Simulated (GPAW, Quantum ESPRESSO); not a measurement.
Two runs for the O K edge of atom 5 in Ca3GeO (Pm-3m). Run A: Quantum ESPRESSO XSpectra, LDA, excited-electron core hole (neutral cell), 10-atom cell with 6.7 Å between holes, 6×6×6 k points, dipole transitions, Lorentzian half width 0.4 eV. Run B differs in one choice.

Energy from the energy zero of the input (xe0, at the border of filled and empty states); intensity scaled to a mean of 1 over the first 20 eV:

```csv
E (eV),A,B
-2.0,0.09,0.07
-1.5,0.12,0.09
-1.0,0.19,0.14
-0.5,0.33,0.26
0.0,0.88,0.78
0.5,1.53,1.64
1.0,1.66,1.72
1.5,1.45,1.42
2.0,1.33,1.34
2.5,1.08,0.98
3.0,1.28,1.19
3.5,1.94,1.93
4.0,2.50,2.67
4.5,2.14,2.12
5.0,1.90,1.86
5.5,1.13,1.14
6.0,0.81,0.87
6.5,1.04,1.02
7.0,1.27,1.09
7.5,0.87,0.85
8.0,0.54,0.62
8.5,0.38,0.52
9.0,0.38,0.50
9.5,0.45,0.52
10.0,0.54,0.56
10.5,0.54,0.60
11.0,0.62,0.64
11.5,0.71,0.68
12.0,0.70,0.72
12.5,0.74,0.76
13.0,0.88,0.81
13.5,1.04,0.85
14.0,1.05,0.86
14.5,0.97,0.85
15.0,0.92,0.83
15.5,0.88,0.80
16.0,0.74,0.78
16.5,0.71,0.76
17.0,0.69,0.75
17.5,0.78,0.75
18.0,0.81,0.76
18.5,0.65,0.76
19.0,0.66,0.78
19.5,0.75,0.81
20.0,0.98,0.84
20.5,1.31,0.86
21.0,1.19,0.86
21.5,0.89,0.86
22.0,0.83,0.85
22.5,0.87,0.84
23.0,1.13,0.83
23.5,1.07,0.82
24.0,0.98,0.80
24.5,0.85,0.78
25.0,0.68,0.76
25.5,0.67,0.74
26.0,0.72,0.73
26.5,0.80,0.72
27.0,0.83,0.71
27.5,0.76,0.70
28.0,0.78,0.69
28.5,0.73,0.68
29.0,0.67,0.67
29.5,0.71,0.67
30.0,0.69,0.66
30.5,0.71,0.65
31.0,0.79,0.63
31.5,0.81,0.62
32.0,0.72,0.60
```

Q: What was changed?
a) the k mesh of the spectrum
b) the volume of the cell
c) the size of the supercell
d) the broadening

(d): run B changes the broadening from Lorentzian half width 0.4 eV to Lorentzian half width 0.3 eV up to 4 eV, rising linearly to 2.5 eV at 25 eV. The scaled spectrum changes by 12 % r.m.s. The highest intensity below 16 eV goes from 3.9 eV (2.51) to 3.9 eV (2.73). Other settings could leave a like mark; this is the one that was changed.

Wall times in the study that this comes from, which may hold more runs than are used here (LDA, Ca3GeO, cutoff 50 Ry), on shared hosts:

| program | run | atoms | k-mesh | core hole | hardware | wall time |
| --- | --- | --- | --- | --- | --- | --- |
| Quantum ESPRESSO's pw.x | SCF | 5 | 6×6×6 | – | 4 MPI ranks of Arm Neoverse V1 | 22 s |
| Quantum ESPRESSO's pw.x | SCF | 10 | 5×5×5 | XCH | 4 MPI ranks of Arm Neoverse V1 | 60 s |
| Quantum ESPRESSO's xspectra.x | absorption spectrum | 10 | 6×6×6 | XCH | 4 MPI ranks of Arm Neoverse V1 | 3.4 min |
| Quantum ESPRESSO's xspectra.x | a stored spectrum broadened anew | 10 | 6×6×6 | XCH | 1 thread of Arm Neoverse V1 | 3 s |

Each time is that of one step. Some steps read the files of earlier runs, which need not all be listed here.

[Banner, clock and machine lines of the logs are left out without a mark of their own.]

[Logs are printed without paths, hosts, clocks, repeated set-up lines and the standing remarks that a program may print on its own settings, such as how far it seeks lower states.]

[Hosts, paths, dates, database ids (printed as entryN), source tags and the programs' standing remarks are cut or masked in the printed files.]

[Lists of maxima count a maximum above −3 eV only where it reaches 4 % of the highest in the window and stands out from its surroundings by 2 % of it (1.5 % where it reaches 55 %); shoulders and weaker maxima are passed over, and of the rest the first, up to two pre-edge ones and the few strongest are named.]

[This study's Quantum ESPRESSO runs used version 7.5.]
